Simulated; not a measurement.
**Phonons of AlPt (Pm-3m) against volume**

Aim: how the phonons of AlPt (Pm-3m) shift with volume, and the thermal expansion that follows.

Method: DFT PBEsol, scalar-relativistic, plane waves, PAW; PAW set soft_1.

## (1) Starting point

It takes space group Pm-3m (No. 221, cubic). The conventional cell has a = 3.060 Å, b = 3.060 Å, c = 3.060 Å, α = 90.00°, β = 90.00°, γ = 90.00°. Al has 8 Pt at 2.65 Å nearest. Nearest to Pt lie 8 Al at 2.65 Å. Farther neighbours are not listed.

## (2) Response at finite wavevector

The cell comes from relaxations at this level that are not shown. Stability and thermal properties need the whole zone. Linear response on a 4×4×4 q mesh gives force constants as far as a supercell of that size would.

The input, input.yaml:

```yaml
crystal:
  lattice:
    - [3.0602009801, 0.0, 0.0]
    - [0.0, 3.0602009801, 0.0]
    - [0.0, 0.0, 3.0602009801]
  atoms:
    - { symbol: Al, position: [0.0, 0.0, 0.0] }
    - { symbol: Pt, position: [0.5, 0.5, 0.5] }
kpoints:
  mp_grid: { grid: [16, 16, 16] }
hamiltonian:
  xc: pbesol
  pseudopotentials: { kind: paw, paw: { folder: soft_1 }, xc_functional: pbe }
scf:
  occupations: { method: methfessel_paxton, width: 0.2 }
output:
  eigenvalues: true
phonons:
  method: dfpt
  qmesh: [4, 4, 4]
  temperatures: { t_max: 1000, t_step: 50 }
  qpath:
    path:
      - [[0.0, 0.0, 0.0], [0.0, 0.5, 0.0], [0.5, 0.5, 0.0], [0.0, 0.0, 0.0], [0.5, 0.5, 0.5], [0.0, 0.5, 0.0]]
      - [[0.5, 0.5, 0.5], [0.5, 0.5, 0.0]]
    npoints: 10
```

Launch:

```sh
dft run input.yaml --threads 4 --pin off --max-ram 10240MiB --backend cpu --events-out ev --progress --plain --runs-dir out
```

Numbers of over 12 decimals in the logs are rounded to 6 here.

Log:

```text
Engine: dft, x86_64-unknown-linux-gnu
Pseudopotentials: kind: paw
Pseudopotential: Al, paw, valence charge 3, recommended cutoff 420 eV (normal), soft_1/Al.paw
Pseudopotential: Pt, paw, valence charge 18, recommended cutoff 420 eV (normal), soft_1/Pt.paw
Functional definition: PBEsol
  exchange = pbesol_x
  correlation = pbesol_c
Crystal: 2 atoms, lattice volume = 28.658 Å³
Basis set: ecut = 420 eV, 587 PW (Γ), exchange–correlation on 48×48×48 points (8 copies of the dense FFT grid, shifted against one another)
Bands: 15, of which v1, the nominal top of the filled ones, is band 11 counted from 1 (10 counted from 0)
Symmetry: 48 space group operations
k-points: 165 of 4096
Non-local potential: Al, projectors of the file, l = 0: 2, l = 1: 2, l = 2: 1
Non-local potential: Pt, projectors of the file, l = 0: 3, l = 1: 2, l = 2: 2, l = 3: 1
PAW form: soft (Blöchl's): semilocal exchange-correlation on the pseudo side does not see the compensation charge
PAW frozen core: Al, regenerated for the run's functional, and the local potential with it (the file was generated under x = pbe(κ = 0.804, μ = 0.219515), c = pbe(β = 0.066725))
PAW frozen core: Pt, regenerated for the run's functional, and the local potential with it (the file was generated under x = pbe(κ = 0.804, μ = 0.219515), c = pbe(β = 0.066725))
PAW one-centre angular grid: Al, 110 points (default); XC on 64 Gauss nodes
PAW one-centre angular grid: Pt, 590 points (default); XC on 64 Gauss nodes
Initial density: superposition of atomic densities (chi_scale 0.1, normalization cell, long waves kept (reshape's long-wave potential 0.00 eV rms))
Initial wavefunctions: pseudopotential atomic-orbital guess
Functional: x = pbesol(κ = 0.804, μ = 0.123457), c = pbesol(β = 0.046)
SCF iter   1: F=—  HF=-12912.590213 eV  |F-HF|=—  |Δ(HF+E_count)|=         —  Δρ=9.40e-2  dr2=3.04e0  ethr=3.10e-3  ⟨swp⟩=4.2  Hψ=11320  notcnv=0
preconditioner: auto → none  [metal: Δε(μ)=0.019 eV  Ē_g=10.081 eV  σ=0.200 eV  W_gap=0.08  n_scr=6 (ndim 8)  ℏωp=25.0 eV  f_vac=0.000  D(μ)=0.87/eV (n_scr^D=6)  sad-step TF]
SCF iter   2: F=—  HF=-12912.092635 eV  |F-HF|=—  |Δ(HF+E_count)|=   4.98e-1  S|Δr|=    0.00e0  Δρ=5.64e-2  dr2=1.13e0  ethr=3.10e-3  ⟨swp⟩=2.3  Hψ=4641  notcnv=0  defer=31
SCF iter   3: F=—  HF=-12911.804959 eV  |F-HF|=—  |Δ(HF+E_count)|=   2.88e-1  S|Δr|=    0.00e0  Δρ=4.29e-3  dr2=6.64e-3  ethr=3.10e-3  ⟨swp⟩=2.0  Hψ=4012  notcnv=0  defer=31
SCF iter   4: F=—  HF=-12911.803580 eV  |F-HF|=—  |Δ(HF+E_count)|=   1.38e-3  S|Δr|=    0.00e0  Δρ=4.02e-4  dr2=3.20e-5  ethr=3.16e-5  ⟨swp⟩=1.0  Hψ=3798  notcnv=0  defer=32
SCF iter   5: F=—  HF=-12911.803573 eV  |F-HF|=—  |Δ(HF+E_count)|=   6.74e-6  S|Δr|=    0.00e0  Δρ=1.04e-4  dr2=2.44e-6  ethr=1.52e-7  ⟨swp⟩=2.2  Hψ=3664  notcnv=0  defer=32
SCF iter   6: F=—  HF=-12911.803575 eV  |F-HF|=—  |Δ(HF+E_count)|=   1.69e-6  S|Δr|=    0.00e0  Δρ=6.01e-6  dr2=6.91e-9  ethr=1.16e-8  ⟨swp⟩=2.6  Hψ=3883  notcnv=0  defer=32
SCF iter   7: F=—  HF=-12911.803575 eV  |F-HF|=—  |Δ(HF+E_count)|=   3.62e-9  S|Δr|=    0.00e0  Δρ=5.07e-7  dr2=5.75e-11  ethr=3.29e-11  ⟨swp⟩=2.3  Hψ=4024  notcnv=0  defer=32
SCF iter   8: F=-12911.803575 eV  HF=-12911.803575 eV  |F-HF|=3.64e-12  |Δ(HF+E_count)|=  2.36e-11  S|Δr|=    0.00e0  Δρ=3.34e-8  dr2=3.51e-13  ethr=1.00e-12  ⟨swp⟩=6.2  Hψ=10033  notcnv=0
SCF 1 converged in 8 iterations: F = -12911.803575 eV  dr2 = 3.51e-13
  greatest PAW one-centre occupation: 1.000 electrons in one spin orbital (limit 2), on the Pt atom at site 1 (counted from 0), in its partial waves of l = 0
phonons: the bands overlap, so this run is a metal and interpolates without the dipole-dipole term. If the crystal is really an insulator or semiconductor, its LO-TO splitting is missing
NSCF: frozen V_eff on 165 k-points
NSCF: frozen V_eff on 405 k-points
DFPT response loops at q = (0, 0, 0) (fractional): preconditioner auto → Kerker (q_TF=auto, 2.591 Å⁻¹) (partly filled bands, converged f_vac=0.000); β = 1.00, the filter's whole step (`scf.mixing.beta` (0.50) is not read by the response loops under this deck's `scf.mixing.preconditioner`; to damp them name `kerker` or `kerker_dos`, under which they read `scf.mixing.beta`, and type it under 1.00, their step now; both keys bind the ground state too); Broyden in place of MSR1
NSCF: frozen V_eff on 2592 k-points
DFPT response loops at q = (0, 0, 0.25) (fractional): mixed as the last ones told, above
NSCF: frozen V_eff on 1458 k-points
DFPT response loops at q = (0, 0, -0.5) (fractional): mixed as the last ones told, above
NSCF: frozen V_eff on 4608 k-points
DFPT response loops at q = (0, 0.25, 0.25) (fractional): mixed as the last ones told, above
NSCF: frozen V_eff on 2592 k-points
DFPT response loops at q = (0, 0.25, -0.5) (fractional): mixed as the last ones told, above
NSCF: frozen V_eff on 1458 k-points
DFPT response loops at q = (0, -0.5, -0.5) (fractional): mixed as the last ones told, above
NSCF: frozen V_eff on 4352 k-points
DFPT response loops at q = (0.25, 0.25, 0.25) (fractional): mixed as the last ones told, above
NSCF: frozen V_eff on 4608 k-points
DFPT response loops at q = (0.25, 0.25, -0.5) (fractional): mixed as the last ones told, above
NSCF: frozen V_eff on 2592 k-points
DFPT response loops at q = (0.25, -0.5, -0.5) (fractional): mixed as the last ones told, above
NSCF: frozen V_eff on 810 k-points
DFPT response loops at q = (-0.5, -0.5, -0.5) (fractional): mixed as the last ones told, above
SCF converged after 8 iterations
Stability not checked: this state was not tested for a lower state beside it, because cold or Methfessel-Paxton smearing, or corrected tetrahedra, fill the levels in a way that the test cannot read (fill_not_monotonic; see scf.lower_state_search)
Free energy (F): -12911.803575 eV
Harris-Foulkes:  -12911.803575 eV  (|F-HF|=3.64e-12)
Internal energy: -12911.804910 eV  (E = F + TS)
E sigma→0 (E₀):  -12911.803909 eV
Entropy (-TS):   0.001334 eV (0.667 meV/atom)
Fermi energy:    17.445589 eV
--- Per-component energies (eV) ---
  E_band       = -211.501499
  E_kinetic    = 624.319179
  E_local      = -2080.394109  (includes V_loc(G=0)·N_el)
  E_nonlocal   = 216.432100
  E_hartree    = 827.976120
  E_xc         = -270.674649
  E_vxc        = -303.260333  (∫ρ·V_xc dr)
  E_paw        = -9803.097835  (= ΣΔE_a)
  E_vpaw       = -324.551631  (= ΣTr[D̂ρ^β])
  E_aug_tail   = 0.001089  (compensation charges beyond the density's cutoff)
  E_ewald      = -2426.672975
  E_core_change = 0.306170  (= ΣΔE_core)
  E_smearing   = 0.001334  (= −TS)
  E_closure    = 0.000000  (closes the sum)
  Σ components = -12911.803575   (vs F -12911.803575, Δ=0.00e0)
--- Band table (eV; the first three rows and the last of 165) ---
  k-point 0: bands = [... 7 lower, 14.7399, 14.7399, 14.7399, 21.3494, 21.3494, 21.3494, 26.5510, 26.5510]
  k-point 1: bands = [... 7 lower, 14.6647, 14.6647, 14.7475, 20.8991, 21.4850, 21.4850, 26.4036, 26.7797]
  k-point 2: bands = [... 7 lower, 14.4629, 14.4629, 14.7695, 19.9043, 21.8679, 21.8679, 26.0050, 27.0067]
  k-point 164: bands = [... 7 lower, 16.1057, 16.1057, 18.1769, 19.1731, 19.1731, 19.1731, 22.4242, 23.6468]
--- Phonons (Γ-DFPT): 2 representative perturbations + reference (Σ response iterations 6) ---
  ASR residual: 4.135e-5 → 0.000e0 eV/Å²; symmetrization residual: 2.182e-6 eV/Å²
  ASR residual per site (eV/Å²): 2.75e-6 4.14e-5
  Γ frequencies (cm⁻¹): 0.00 0.00 0.00 223.97 223.97 223.97
--- Phonons (arbitrary-q DFPT): 10 irreducible q on the 4×4×4 mesh ---
  q = [0.0000, 0.0000, 0.0000] (star 1, of the zone-centre solve; hermiticity 9.98e-7, symmetrization 2.57e-12): -0.00 -0.00 0.00 223.97 223.97 223.97
  q = [0.0000, 0.0000, 0.2500] (star 6, 4 solved perturbations in 4032 linear systems a pass and spin channel, the states on 1296 of 4096 k-point pairs; hermiticity 1.18e-7, symmetrization 1.19e-12): 52.52 52.52 77.42 234.02 234.02 295.63
  q = [0.0000, 0.0000, -0.5000] (star 3, 4 solved perturbations in 2268 linear systems a pass and spin channel, the states on 729 of 4096 k-point pairs; hermiticity 5.95e-14, symmetrization 1.44e-12): 52.32 52.32 117.72 247.30 247.30 352.49
  q = [0.0000, 0.2500, 0.2500] (star 12, 4 solved perturbations in 7056 linear systems a pass and spin channel, the states on 2304 of 4096 k-point pairs; hermiticity 1.41e-7, symmetrization 5.95e-14): -26.45 59.88 74.88 232.06 259.06 305.46
  q = [0.0000, 0.2500, -0.5000] (star 12, 6 solved perturbations on 1296 of 4096 k-point pairs; hermiticity 3.80e-7, symmetrization 6.65e-15): 33.59 53.61 91.89 232.32 267.66 319.10
  q = [0.0000, -0.5000, -0.5000] (star 3, 4 solved perturbations in 2268 linear systems a pass and spin channel, the states on 729 of 4096 k-point pairs; hermiticity 5.21e-7, symmetrization 4.61e-14): 44.24 60.81 60.81 217.70 284.89 284.89
  q = [0.2500, 0.2500, 0.2500] (star 8, 2 solved perturbations on 2176 of 4096 k-point pairs; hermiticity 3.35e-7, symmetrization 1.65e-12): 21.53 21.53 68.61 264.86 264.86 286.54
  q = [0.2500, 0.2500, -0.5000] (star 12, 4 solved perturbations in 7056 linear systems a pass and spin channel, the states on 2304 of 4096 k-point pairs; hermiticity 4.27e-7, symmetrization 1.30e-12): 16.25 23.83 80.06 255.02 272.50 304.57
  q = [0.2500, -0.5000, -0.5000] (star 6, 4 solved perturbations in 4032 linear systems a pass and spin channel, the states on 1296 of 4096 k-point pairs; hermiticity 2.94e-7, symmetrization 2.79e-14): 38.03 70.75 70.75 260.95 291.79 291.79
  q = [-0.5000, -0.5000, -0.5000] (star 1, 2 solved perturbations on 405 of 4096 k-point pairs; hermiticity 1.96e-13, symmetrization 1.52e-12): 76.68 76.68 76.68 298.16 298.16 298.16
  sum rule: each row above includes the acoustic sum rule's correction from the zone centre's row sums; it moved no ω² by more than (0.24 cm⁻¹)²
  mesh force constants: q→R imaginary residual 2.92e-18; ASR residual 4.135e-5 → 0.000e0 eV/Å²; symmetrization residual 4.441e-15 eV/Å²
  interpolated dispersion: 62 rows × 6 modes
  density of states and harmonic sums: on the 20×20×20 q-mesh, interpolated from the force constants of a 4×4×4 supercell (no non-analytic term)
  largest difference from the sums on the solved wave vectors: F 2.90e-2 eV, S 4.05e-5 and C_V 1.16e-5 eV/K
  zero-point energy: 0.060033 eV/cell   skipped modes (ω ≤ 0): 31, of them read as no rigid motion or as one in doubt: 28 (1.005e-1 modes/cell left out, lowest -30.08 cm⁻¹)   left out of the sums: 1.68e-2 of the cell's modes: C_V's classical limit lies that fraction below 3 k_B per atom; for a crystal, a wire or a layer, F and S can be off by more, and a phonons.interpolated_qmesh denser along its periods is the remedy for the sampling
```

Run time: 4.1 min. Hardware: 4 threads of Intel Xeon Platinum 8488C (Sapphire Rapids), shared host; peak memory 2.3 GiB.

The column dr2 measures how far the density is from self-consistency, as an energy; F and HF (Harris–Foulkes) agree once it is small.

This step gave:

* volume per atom: 14.33 Å³
* gap on the k-mesh: 0 eV
* sum-rule residual before enforcement: 4.14e-5 eV/Å²
* lowest frequency on the path: -30.08 cm⁻¹
* point group: m-3m
* highest frequency on the path or at a solved wavevector: 352.5 cm⁻¹
* highest optical mode at the zone centre (no LO-TO term): 224.0 cm⁻¹
* lowest optical zone-centre mode: 224.0 cm⁻¹
* lowest mode on the q mesh (acoustic modes at Γ apart): -26.45 cm⁻¹

Frequencies (cm⁻¹) solved at each irreducible wavevector; negative means imaginary. Frequencies by wavevector, by row:

```tsv
q in reciprocal lattice units	star	mode 1	mode 2	mode 3	mode 4	mode 5	mode 6
0 0 0	1	0	0	0	224	224	224
0 0 0.25	6	52.5	52.5	77.4	234	234	295.6
0 0 -0.5	3	52.3	52.3	117.7	247.3	247.3	352.5
0 0.25 0.25	12	-26.4	59.9	74.9	232.1	259.1	305.5
0 0.25 -0.5	12	33.6	53.6	91.9	232.3	267.7	319.1
0 -0.5 -0.5	3	44.2	60.8	60.8	217.7	284.9	284.9
0.25 0.25 0.25	8	21.5	21.5	68.6	264.9	264.9	286.5
0.25 0.25 -0.5	12	16.2	23.8	80.1	255	272.5	304.6
0.25 -0.5 -0.5	6	38	70.8	70.8	260.9	291.8	291.8
-0.5 -0.5 -0.5	1	76.7	76.7	76.7	298.2	298.2	298.2
```

Symmetry leaves 10 wavevectors to solve. The lowest mode among them, the acoustic zeros apart, lies at q = (0, 0.25, 0.25) and is imaginary, 26.4i cm⁻¹, so the energy falls along it. Between them the interpolated path dips to 30i cm⁻¹.

## (3) Relaxing at another volume, volume ratio 0.97

The volume is scaled by 0.97 and held; symmetry leaves nothing to relax, so this is a single point. The modes can then be followed against volume.

input.yaml, the sections that differ from step 2:

```yaml
crystal:
  lattice:
    - [3.0292877456, 0.0, 0.0]
    - [0.0, 3.0292877456, 0.0]
    - [0.0, 0.0, 3.0292877456]
  atoms:
    - { symbol: Al, position: [0.0, 0.0, 0.0] }
    - { symbol: Pt, position: [0.5, 0.5, 0.5] }
output:
  forces: true
  stress: true
  eigenvalues: true
  write_density: true
  write_potential: true
  elf: true
  volumetric_format: npy
# kpoints, hamiltonian, scf: as in step 2
# phonons: removed
```

Log:

```text
[...]
Crystal: 2 atoms, lattice volume = 27.799 Å³
Basis set: ecut = 420 eV, 515 PW (Γ), exchange–correlation on 48×48×48 points (8 copies of the dense FFT grid, shifted against one another)
Bands: 15, of which v1, the nominal top of the filled ones, is band 11 counted from 1 (10 counted from 0)
Symmetry: 48 space group operations
[...]
k-points: 165 of 4096
[...]
--- Band table (eV; the first three rows and the last of 165) ---
  k-point 0: bands = [... 7 lower, 15.3371, 15.3371, 15.3371, 22.0840, 22.0840, 22.0840, 27.3384, 27.3384]
  k-point 1: bands = [... 7 lower, 15.2581, 15.2581, 15.3452, 21.6345, 22.2239, 22.2239, 27.1789, 27.5902]
  k-point 2: bands = [... 7 lower, 15.0461, 15.0461, 15.3684, 20.6361, 22.6182, 22.6182, 26.7504, 27.8870]
  k-point 164: bands = [... 7 lower, 16.7715, 16.7715, 18.9733, 19.8121, 19.8121, 19.8121, 23.3464, 24.5342]
[key lines of the parts left out:]
SCF converged after 6 iterations
Free energy (F): -12911.786385 eV
Fermi energy:    18.143890 eV
P = ⅓ Tr σ = 6.5914 GPa (65.914 kbar)
```

Wall time 0.99 s (4 threads); peak memory 0.43 GiB; 3.2 s of CPU time.

This step gave:

```yaml
pressure: 6.591 GPa
volume_per_atom: 13.90 Å³
```

Electrostatic potential energy in the ac plane at fractional y = 0.000, with atoms of Al within 0.2 Å of it. With pseudopotentials it is smooth inside the atoms' cores, unlike the true potential.

Ten even steps from '_' (0 eV) to '@' (29 eV):
```
@@@@==____::++++**++++::____==@@
++==..____--++******++--____..==
..______::==++******++==::______
______::==++**********++==::____
::::--==++++**********++++==--::
==++++++******************++++++
++++**************************++
********************************
++++**************************++
==++++++******************++++++
::::--==++++**********++++==--::
______::==++**********++==::____
..______::==++******++==::______
++==..____--++******++--____..==
@@@@==____::++++**++++::____==@@
@@@@++..__::==++**++==::__..++@@
```
Columns run along a (3.0 Å; values clipped at the 3rd and 97th percentile), rows up along c (3.0 Å). Atoms in or near the plane, at fractional coordinates: Al at (0.00, 0.00).

Valence density in the ac plane at fractional y = 0.000, with atoms of Al within 0.2 Å of it. It is the smooth field of the valence electrons, not physical close to the nuclei.

Ten even steps from '_' (0.05 e/Å³) to '@' (0.29 e/Å³):
```
____..--++****++++++****++--..__
__..::==******************==::..
::--==**######******######**==--
++++**######################**++
******####%%%%%%%%%%%%%%####****
******####%%%%%%@@%%%%%%####****
++++****##%%%%@@@@@@%%%%##****++
++++****##%%@@@@@@@@@@%%##****++
++++****##%%%%@@@@@@%%%%##****++
******####%%%%%%@@%%%%%%####****
******####%%%%%%%%%%%%%%####****
++++**######################**++
::--==**######******######**==--
__..::==******************==::..
____..--++****++++++****++--..__
______::++****++++++****++::____
```
Columns run along a (3.0 Å), rows up along c (3.0 Å). Atoms in or near the plane, at fractional coordinates: Al at (0.00, 0.00).

ELF in the ac plane at fractional y = 0.000, with atoms of Al within 0.2 Å of it. It is the smooth field of the valence electrons, not physical close to the nuclei.

Values, 16 rows by 16 columns:
```
0.16 0.04 0.02 0.08 0.23 0.34 0.36 0.34 0.32 0.34 0.36 0.34 0.23 0.08 0.02 0.04
0.00 0.02 0.05 0.18 0.34 0.40 0.39 0.35 0.34 0.35 0.39 0.40 0.34 0.18 0.05 0.02
0.06 0.08 0.18 0.33 0.43 0.44 0.39 0.35 0.34 0.35 0.39 0.44 0.43 0.33 0.18 0.08
0.18 0.23 0.34 0.43 0.46 0.43 0.38 0.34 0.32 0.34 0.38 0.43 0.46 0.43 0.34 0.23
0.32 0.34 0.40 0.44 0.43 0.39 0.34 0.31 0.30 0.31 0.34 0.39 0.43 0.44 0.40 0.34
0.34 0.36 0.39 0.39 0.38 0.34 0.31 0.28 0.28 0.28 0.31 0.34 0.38 0.39 0.39 0.36
0.33 0.34 0.35 0.35 0.34 0.31 0.28 0.27 0.26 0.27 0.28 0.31 0.34 0.35 0.35 0.34
0.31 0.32 0.34 0.34 0.32 0.30 0.28 0.26 0.25 0.26 0.28 0.30 0.32 0.34 0.34 0.32
0.33 0.34 0.35 0.35 0.34 0.31 0.28 0.27 0.26 0.27 0.28 0.31 0.34 0.35 0.35 0.34
0.34 0.36 0.39 0.39 0.38 0.34 0.31 0.28 0.28 0.28 0.31 0.34 0.38 0.39 0.39 0.36
0.32 0.34 0.40 0.44 0.43 0.39 0.34 0.31 0.30 0.31 0.34 0.39 0.43 0.44 0.40 0.34
0.18 0.23 0.34 0.43 0.46 0.43 0.38 0.34 0.32 0.34 0.38 0.43 0.46 0.43 0.34 0.23
0.06 0.08 0.18 0.33 0.43 0.44 0.39 0.35 0.34 0.35 0.39 0.44 0.43 0.33 0.18 0.08
0.00 0.02 0.05 0.18 0.34 0.40 0.39 0.35 0.34 0.35 0.39 0.40 0.34 0.18 0.05 0.02
0.16 0.04 0.02 0.08 0.23 0.34 0.36 0.34 0.32 0.34 0.36 0.34 0.23 0.08 0.02 0.04
0.64 0.16 0.00 0.06 0.18 0.32 0.34 0.33 0.31 0.33 0.34 0.32 0.18 0.06 0.00 0.16
```
Columns run along a (3.0 Å), rows up along c (3.0 Å). Atoms in or near the plane, at fractional coordinates: Al at (0.00, 0.00).

[end of part 1 of 2]

[Logs are printed without paths, hosts, clocks, repeated set-up lines and the standing remarks that a program may print on its own settings, such as how far it seeks lower states.]

[Hosts, paths, dates, database ids (printed as entryN), source tags and the programs' standing remarks are cut or masked in the printed files.]
